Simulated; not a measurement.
# GaN (P6_3mc):V_Ga, thermodynamic levels from a 72-atom cell

Charge states of V_Ga in GaN (P6_3mc), set against the band edges. Model: a cell of 72 host atoms with 1 Ga taken out.

Program: an electronic-structure code. Level of theory: place-levels on r2SCAN runs: charge-transition levels and formation energies with image-charge correction and potential alignment at the atomic sites; PAW set soft_1. Results are calculated unless marked as measured.

**Measured values to reproduce.**

“Momentum selectivity and anisotropy effects in the nitrogen K-edge resonant inelastic X-ray scattering from GaN” (2004, arxiv:cond-mat/0412304) quotes from earlier work for GaN, wurtzite (quoted literature value, sample not specified): band gap (experimental optical band gap (direct, Gamma)) 3.4 eV [Rounded literature optical gap quoted in passing for comparison with the calculation …].

## (1) The structure

The cell holds 71 atoms: 35 Ga and 36 N. Cell: a = 9.550 Å, b = 9.550 Å, c = 10.368 Å, α = 90.0°, β = 90.0°, γ = 120.0°. It derives from GaN (space group P6_3mc). Nearest the centre at fractional (0.444, 0.556, 0.500): N11 at 1.95 Å, N42 at 1.95 Å, N34 at 1.95 Å, N39 at 1.95 Å, Ga44 at 3.18 Å, Ga13 at 3.18 Å, Ga36 at 3.18 Å, Ga9 at 3.18 Å.

As a file:

```xyz
71
Lattice="9.5498 0.0000 0.0000 -4.7749 8.2704 0.0000 0.0000 0.0000 10.3677" Properties=species:S:1:pos:R:3 pbc="T T T"
Ga    1.5916    0.9189    2.5873
Ga    0.0000    1.8379    5.1792
N     1.5916    0.9189    4.5405
N     0.0000    1.8379    1.9486
Ga    1.5916    0.9189    7.7711
Ga    0.0000    1.8379   10.3630
N     1.5916    0.9189    9.7243
N     0.0000    1.8379    7.1324
Ga    0.0000    3.6757    2.5873
Ga   -1.5916    4.5947    5.1792
N     0.0000    3.6757    4.5405
N    -1.5916    4.5947    1.9486
Ga    0.0000    3.6757    7.7711
Ga   -1.5916    4.5947   10.3630
N     0.0000    3.6757    9.7243
N    -1.5916    4.5947    7.1324
Ga   -1.5916    6.4325    2.5873
Ga   -3.1833    7.3515    5.1792
N    -1.5916    6.4325    4.5405
N    -3.1833    7.3515    1.9486
Ga   -1.5916    6.4325    7.7711
Ga   -3.1833    7.3515   10.3630
N    -1.5916    6.4325    9.7243
N    -3.1833    7.3515    7.1324
Ga    4.7749    0.9189    2.5873
Ga    3.1833    1.8379    5.1792
N     4.7749    0.9189    4.5405
N     3.1833    1.8379    1.9486
Ga    4.7749    0.9189    7.7711
Ga    3.1833    1.8379   10.3630
N     4.7749    0.9189    9.7243
N     3.1833    1.8379    7.1324
Ga    3.1833    3.6757    2.5873
N     3.1833    3.6757    4.5405
N     1.5916    4.5947    1.9486
Ga    3.1833    3.6757    7.7711
Ga    1.5916    4.5947   10.3630
N     3.1833    3.6757    9.7243
N     1.5916    4.5947    7.1324
Ga    1.5916    6.4325    2.5873
Ga    0.0000    7.3515    5.1792
N     1.5916    6.4325    4.5405
N     0.0000    7.3515    1.9486
Ga    1.5916    6.4325    7.7711
Ga    0.0000    7.3515   10.3630
N     1.5916    6.4325    9.7243
N     0.0000    7.3515    7.1324
Ga    7.9582    0.9189    2.5873
Ga    6.3665    1.8379    5.1792
N     7.9582    0.9189    4.5405
N     6.3665    1.8379    1.9486
Ga    7.9582    0.9189    7.7711
Ga    6.3665    1.8379   10.3630
N     7.9582    0.9189    9.7243
N     6.3665    1.8379    7.1324
Ga    6.3665    3.6757    2.5873
Ga    4.7749    4.5947    5.1792
N     6.3665    3.6757    4.5405
N     4.7749    4.5947    1.9486
Ga    6.3665    3.6757    7.7711
Ga    4.7749    4.5947   10.3630
N     6.3665    3.6757    9.7243
N     4.7749    4.5947    7.1324
Ga    4.7749    6.4325    2.5873
Ga    3.1833    7.3515    5.1792
N     4.7749    6.4325    4.5405
N     3.1833    7.3515    1.9486
Ga    4.7749    6.4325    7.7711
Ga    3.1833    7.3515   10.3630
N     4.7749    6.4325    9.7243
N     3.1833    7.3515    7.1324
```

Screening for the image-charge correction: ε∞ = (5.83, 5.83, 6.02), ε0 = (10.10, 10.10, 11.19), computed on the host (DFPT, PBEsol, on the r2SCAN cell), and a cell off the functional's own equilibrium shifts the ionic part.

The cell's shortest repeat is 9.5 Å.

## (2) The runs of each charge state

Levels follow from differences of total energies between charge states, each relaxed by itself.

Each atom starts 0.05 Å or so off its site in a random direction: a symmetric start keeps its symmetry, and would miss off-centre moves and Jahn–Teller distortions. Forces are taken at one point at (¼, ¼, ¼). The cell holds 3 electrons more than the neutral one, with a uniform background that keeps it neutral on the whole.

The sampling was tested on the host first: at the k-points planned (1x1x1 shifted 0.25 0.25 0.25) its energy lies -0.023 eV an atom from the dense-mesh value, a large miss, so this sampling is coarse for the host.

One state's input; the others differ in charge, spin, start and seed, and in occupations where the table says so.

Input file qm3.relax/input.yaml:

```yaml
crystal:
  lattice:
    - [3.18327254, 0.0, 0.0]
    - [-1.59163627, 2.75679489, 0.0]
    - [0.0, 0.0, 5.18383161]
  atoms:
    - { symbol: Ga, position: [0.66666667, 0.33333333, 0.49910624] }
    - { symbol: Ga, position: [0.33333333, 0.66666667, 0.99910624] }
    - { symbol: "N", position: [0.66666667, 0.33333333, 0.87589376] }
    - { symbol: "N", position: [0.33333333, 0.66666667, 0.37589376] }
  supercell: [3, 3, 2]
  defects: [{ vacancy: 33 }]
total_charge: -3
basis:
  ecutwfc: 500
  xc_grid: 2
hamiltonian:
  xc: r2scan
  pseudopotentials: { kind: paw, paw: { folder: soft_1 } }
kpoints:
  mp_grid: { grid: [1, 1, 1], shift: [0.25, 0.25, 0.25] }
scf:
  occupations: { method: fixed }
  max_iter: 100
output:
  forces: true
  charged_corrections: { epsilon: [5.83, 5.83, 6.02], static_epsilon: [10.1, 10.1, 11.19] }
relax:
  f_tol: 0.02
  max_steps: 80
  random_displacement: { amplitude: 0.05, seed: 3550 }
checkpoint:
  write: "../qm3.relax.run"
  compress: false
  write_wavefunctions: true
  write_every: 100000
```

Run with:

```
$ dft run input.yaml --threads 8 --pin off --max-ram 15073MiB --backend cpu --events-out ev --progress --plain --runs-dir out
```

The relaxed structure is kept and the sampling changed to a 2×2×2 shifted mesh.

The run of this state that the levels use, under r2SCAN:

Input file qm3.point/input.yaml:

```yaml
crystal:
  checkpoint: "../qm3.relax.run"
  host: checkpoint
total_charge: -3
basis:
  ecutwfc: 500
  xc_grid: 2
hamiltonian:
  xc: r2scan
  pseudopotentials: { kind: paw, paw: { folder: soft_1 } }
kpoints:
  mp_grid: { grid: [2, 2, 2], shift: [0.5, 0.5, 0.5] }
scf:
  occupations: { method: fermi_dirac, width: 0.01 }
  max_iter: 100
output:
  forces: true
  eigenvalues: true
  charged_corrections:
    epsilon: [5.83, 5.83, 6.02]
    static_epsilon: [10.1, 10.1, 11.19]
    defect_position: [0.444444, 0.555556, 0.499553]
  eigenstates: { localisation: true }
  populations: true
checkpoint:
  read: "../qm3.relax.run"
  write: "../qm3.point.run"
  compress: false
  write_wavefunctions: false
  write_every: 100000
```

Relaxations under r2SCAN at one point at (¼, ¼, ¼); times on 8 threads of Arm Neoverse V2, shared host:

```csv
charge,moment (μB),occupations,outcome,steps,largest displacement against the far atoms (Å),time
−3,0,fixed,converged,6,0.17,90 s
−2,1,fixed,converged,7,0.19,5.7 min
−1,0,fixed,not converged,-,-,95 s
−1,0,fermi-dirac,converged,6,0.18,2.5 min
−1,2,fixed,converged,7,0.18,5.7 min
0,1,fixed,converged,11,0.24,7.6 min
0,3,fixed,converged,6,0.21,4.4 min
+1,0,fixed,converged,5,0.22,2 min
+1,2,fixed,converged,5,0.25,3.4 min
```

Single points under r2SCAN at a 2×2×2 shifted mesh; times on 8 threads of Arm Neoverse V2, shared host:

```csv
charge,moment (μB),occupations,outcome,time
−3,0,fermi-dirac,converged,88 s
−2,1,fermi-dirac,converged,4.6 min
−1,0,fermi-dirac,converged,3.2 min
−1,2,fermi-dirac,converged,5.3 min
0,1,fermi-dirac,converged,5.2 min
0,3,fermi-dirac,converged,4.4 min
+1,0,fermi-dirac,converged,2.1 min
+1,2,fermi-dirac,converged,4.5 min
```

Distances (Å) from the ideal centre to the nearest atoms after relaxation with r2SCAN:

```csv
charge,moment (μB),1.,2.,3.,4.,5.,6.
−3,0,N 2.08,N 2.08,N 2.08,N 2.13,Ga 3.11,Ga 3.12
−2,1,N 2.10,N 2.10,N 2.10,N 2.13,Ga 3.13,Ga 3.13
−1,0,N 2.12,N 2.12,N 2.12,N 2.12,Ga 3.14,Ga 3.15
−1,2,N 2.09,N 2.09,N 2.12,N 2.13,Ga 3.14,Ga 3.14
0,1,N 2.00,N 2.17,N 2.18,N 2.18,Ga 3.12,Ga 3.13
0,3,N 2.06,N 2.14,N 2.15,N 2.15,Ga 3.16,Ga 3.16
+1,0,N 2.13,N 2.16,N 2.17,N 2.17,Ga 3.16,Ga 3.16
+1,2,N 2.18,N 2.19,N 2.19,N 2.19,Ga 3.20,Ga 3.20
```

## (3) place-levels, r2SCAN

A charged cell interacts with its images and the background, and its potential has another zero than the host's. place-levels removes the first by a point-charge model, screened by the static dielectric constant since the ions have relaxed around the charge, and the second by comparing potentials at atoms far from the defect.

The host is a run of the defect-free crystal in the same cutoffs, grids and k-points, so that basis and sampling errors cancel in part in the differences. The host is run in a cell of 4 atoms on a matching mesh. Its band edges are searched through the zone by a band path, so the gap is smaller than, or equal to, that on the mesh. Chemical potentials are energies per atom of Ga (alpha-Ga (Cmce)), run with the same functional and cutoff.

Input file levels.point.yaml:

```yaml
host:
  run: host.point.run
states: [qm3.point.run, qm2_M1.point.run, qm1.point.run, qm1_M2.point.run, q0_M1.point.run, q0_M3.point.run, qp1.point.run, qp1_M2.point.run]
geometry_from:
  qm3.point.run: qm3.relax.run
  qm2_M1.point.run: qm2_M1.relax.run
  qm1.point.run: qm1.relax_smeared.run
  qm1_M2.point.run: qm1_M2.relax.run
  q0_M1.point.run: q0_M1.relax.run
  q0_M3.point.run: q0_M3.relax.run
  qp1.point.run: qp1.relax.run
  qp1_M2.point.run: qp1_M2.relax.run
  host.point.run: host.relax.run
chemical_potentials:
  Ga:
    energy: -3790.270342
    dataset: <sha256 of the dataset>
epsilon: [5.83, 5.83, 6.02]
static_epsilon: [10.1, 10.1, 11.19]
vertical:
  - { from: qm3.point.run, to: qm3.point_neutral.run }
  - { from: qm2_M1.point.run, to: qm2_M1.point_neutral.run }
  - { from: qm1.point.run, to: qm1.point_neutral.run }
  - { from: qm1_M2.point.run, to: qm1_M2.point_neutral.run }
  - { from: qp1.point.run, to: qp1.point_neutral.run }
  - { from: qp1_M2.point.run, to: qp1_M2.point_neutral.run }
```

Run with:

```
$ dft place-levels levels.point.yaml -- --threads 8 --pin off --max-ram 15073MiB
```

Numbers of over 12 decimals in the logs are rounded to 6 here.

What it wrote:

```text
[... repeated set-up lines and file paths are left out, and long positions are rounded to six places ...]
(+1/0) 0.003 eV above the valence edge, 2.349 eV under the conduction edge
(0/-1) 0.883 eV above the valence edge, 1.468 eV under the conduction edge
(-1/-2) 1.454 eV above the valence edge, 0.897 eV under the conduction edge
(-2/-3) 1.956 eV above the valence edge, 0.395 eV under the conduction edge
formation energy of charge +1: +7.443 eV with the Fermi level at the valence edge
formation energy of charge 0: +7.446 eV with the Fermi level at the valence edge
formation energy of charge -1: +8.329 eV with the Fermi level at the valence edge
formation energy of charge -2: +9.784 eV with the Fermi level at the valence edge
formation energy of charge -3: +11.740 eV with the Fermi level at the valence edge
vertical -3 to 0: no energy, since no alignment is typed
  the change from vertical[0].from (qm3.point.run) to vertical[0].to (qm3.point_neutral.run): by its potential at epsilon [5.83, 5.83, 6.02] it stands at 0.487 0.514 0.449, with an rms radius of about 3.2 Å (1.8 1.8 1.9 Å across the planes of the cell's [...]
vertical -2 to 0: no energy, since no alignment is typed
  the change from vertical[1].from (qm2_M1.point.run) to vertical[1].to (qm2_M1.point_neutral.run): by its potential at epsilon [5.83, 5.83, 6.02] it stands at 0.435 0.506 0.469, with an rms radius of about 2.4 Å (1.5 1.2 1.5 Å across the planes of the cell's [...]
vertical -1 to 0: no energy, since no alignment is typed
  the change from vertical[2].from (qm1.point.run) to vertical[2].to (qm1.point_neutral.run): by its potential at epsilon [5.83, 5.83, 6.02] it stands at 0.458 0.543 0.599, with an rms radius of about 1.7 Å (0.4 0.4 1.6 Å across the planes of the cell's [...]
vertical -1 to 0: no energy, since no alignment is typed
  the change from vertical[3].from (qm1_M2.point.run) to vertical[3].to (qm1_M2.point_neutral.run): by its potential at epsilon [5.83, 5.83, 6.02] it stands at 0.361 0.477 0.490, with an rms radius of about 2.1 Å (1.4 0.6 1.5 Å across the planes of the cell's [...]
vertical +1 to 0: no energy, since no alignment is typed
  the change from vertical[4].from (qp1.point.run) to vertical[4].to (qp1.point_neutral.run): by its potential at epsilon [5.83, 5.83, 6.02] it stands at 0.054 0.347 0.277, with an rms radius of about 4.2 Å (2.6 1.7 2.8 Å across the planes of the cell's [...]
vertical +1 to 0: no energy, since no alignment is typed
  the change from vertical[5].from (qp1_M2.point.run) to vertical[5].to (qp1_M2.point_neutral.run): by its potential at epsilon [5.83, 5.83, 6.02] it stands at 0.441 0.477 0.487, with an rms radius of about 1.7 Å (1.2 0.5 1.2 Å across the planes of the cell's [...]
  edges by r2scan, gap 2.352 eV; the host is sampled to repeats of 19.10 Å
  the defect's cells are sampled to repeats of 19.10 Å, like sampling
  charge +1: -146561.8309 eV with its correction of -0.144 eV, at epsilon [10.1, 10.1, 11.19], aligned at sites: -0.3534 eV, mean over 33 atomic sites at or beyond 4.77 Å from the defect at [0.4444, 0.5556, 0.4996], with +0.000000 for the charge's moments and [...]
  charge 0: +0.000 eV for its dipole among its images, +0.002 omitted
  charge -1: -146542.0055 eV with its correction of +0.552 eV, at epsilon [10.1, 10.1, 11.19], aligned at sites: -0.3419 eV, mean over 33 atomic sites at or beyond 4.77 Å from the defect at [0.4444, 0.5556, 0.4996], with -0.006713 for the charge's moments and [...]
  charge -2: -146531.0813 eV with its correction of +1.487 eV, at epsilon [10.1, 10.1, 11.19], aligned at sites: -0.3238 eV, mean over 33 atomic sites at or beyond 4.77 Å from the defect at [0.4444, 0.5556, 0.4996], with -0.010621 for the charge's moments and [...]
  states[1] (qm2_M1.point.run): levels filled in part (TS 0.007 eV): its energy is of no whole electron's
  charge -3: -146519.6552 eV with its correction of +2.786 eV, at epsilon [10.1, 10.1, 11.19], aligned at sites: -0.2991 eV, mean over 33 atomic sites at or beyond 4.77 Å from the defect at [0.4444, 0.5556, 0.4996], with +0.000000 for the charge's moments and [...]
  charge +1: states[6] (qp1.point.run) stands 1.035 eV higher, with a moment of 0.00 μB against 2.00
  charge 0: states[4] (q0_M1.point.run) stands 0.144 eV higher, with a moment of 1.00 μB against 3.00
  charge -1: states[2] (qm1.point.run) stands 0.528 eV higher, with a moment of 0.00 μB against 2.00
  states[2] (qm1.point.run): levels filled in part (TS 0.020 eV): its energy is of no whole electron's
  of states[7] (qp1_M2.point.run): its alignment with the host at atomic sites is doubtful: the mean over the far sites moves by -0.0555 eV from their farther parts to their nearer, more than 0.05 eV. [...]
  of states[5] (q0_M3.point.run): stability_check_not_made
  of states[3] (qm1_M2.point.run): the host's ions (past the first shell or, of a walk that freed a part, those that it held) aren't shown at rest: they stand up to 0.044 Å off their sites, 0.91 of a continuum's relaxation, the totals under the two constants [...]
  of states[1] (qm2_M1.point.run): it parts from the run at its places by a charge that spreads by about 1.5 Å along one vector (1.4 Å or more is wide), by its potential at epsilon [5.83, 5.83, 6.02], taken for that of held ions (one typed too small widens [...]
  of states[0] (qm3.point.run): it parts from the run at its places by a charge that spreads by about 1.8 Å along one vector (1.4 Å or more is wide), by its potential at epsilon [5.83, 5.83, 6.02], taken for that of held ions (one typed too small widens it), [...]
  of states[6] (qp1.point.run): it parts from the run at its places by a charge that spreads by about 2.6 Å along one vector (1.4 Å or more is wide), by its potential at epsilon [5.83, 5.83, 6.02], taken for that of held ions (one typed too small widens it), [...]
  of states[4] (q0_M1.point.run): stability_check_not_made
  of vertical[0].from (qm3.point.run): it parts from the run at its places by a charge that spreads by about 1.8 Å along one vector (1.4 Å or more is wide), by its potential at epsilon [5.83, 5.83, 6.02], taken for that of held ions (one typed too small [...]
  of vertical[0].to (qm3.point_neutral.run): its moments are held at its close (magnetization.spin_locking), by a field of 0.218 eV a Bohr magneton, and its energy and levels are of the state that this holds: a run that lets them go can end lower; [...]
  vertical[1].from (qm2_M1.point.run): levels filled in part (TS 0.007 eV): its energy is of no whole electron's
  of vertical[1].from (qm2_M1.point.run): stability_check_not_made; [...]
  of vertical[1].to (qm2_M1.point_neutral.run): it set out from the moments of a save, which an earlier run chose (saved_moments_taken); stability_check_not_made
  vertical[2].from (qm1.point.run): levels filled in part (TS 0.020 eV): its energy is of no whole electron's
  of vertical[2].to (qm1.point_neutral.run): stability_check_not_made
  of vertical[3].from (qm1_M2.point.run): stability_check_not_made
  of vertical[3].to (qm1_M2.point_neutral.run): it set out from the moments of a save, which an earlier run chose (saved_moments_taken); seeded_moment_not_kept; stability_check_not_made
  of vertical[4].from (qp1.point.run): it parts from the run at its places by a charge that spreads by about 2.6 Å along one vector (1.4 Å or more is wide), by its potential at epsilon [5.83, 5.83, 6.02], taken for that of held ions (one typed too small [...]
  of vertical[4].to (qp1.point_neutral.run): stability_check_not_made
  of vertical[5].from (qp1_M2.point.run): stability_check_not_made
  of vertical[5].to (qp1_M2.point_neutral.run): it set out from the moments of a save, which an earlier run chose (saved_moments_taken); stability_check_not_made
```

Run time: 0.85 s. Hardware: 8 threads of Arm Neoverse V2, shared host.

Under r2SCAN the gap is 2.35 eV, (+1/0) 0.00, (0/−1) 0.88, (−1/−2) 1.45, (−2/−3) 1.96 eV.

(Part 1 of 2 ends here.)

[Logs are printed without paths, hosts, clocks, repeated set-up lines and the standing remarks that a program may print on its own settings, such as how far it seeks lower states.]

[Hosts, paths, dates, database ids (printed as entryN), source tags and the programs' standing remarks are cut or masked in the printed files.]

[Where a table of states has a column of steps, it counts the stored structures, which are thinned; the runs took as many ionic steps or more.]

[A defect's name tells the site on which it was built; relaxed atoms can leave that site.]

[For some hosts the program warned that the k-mesh of the response run may be too coarse for force constants and the static dielectric constant; such warnings are not shown here.]
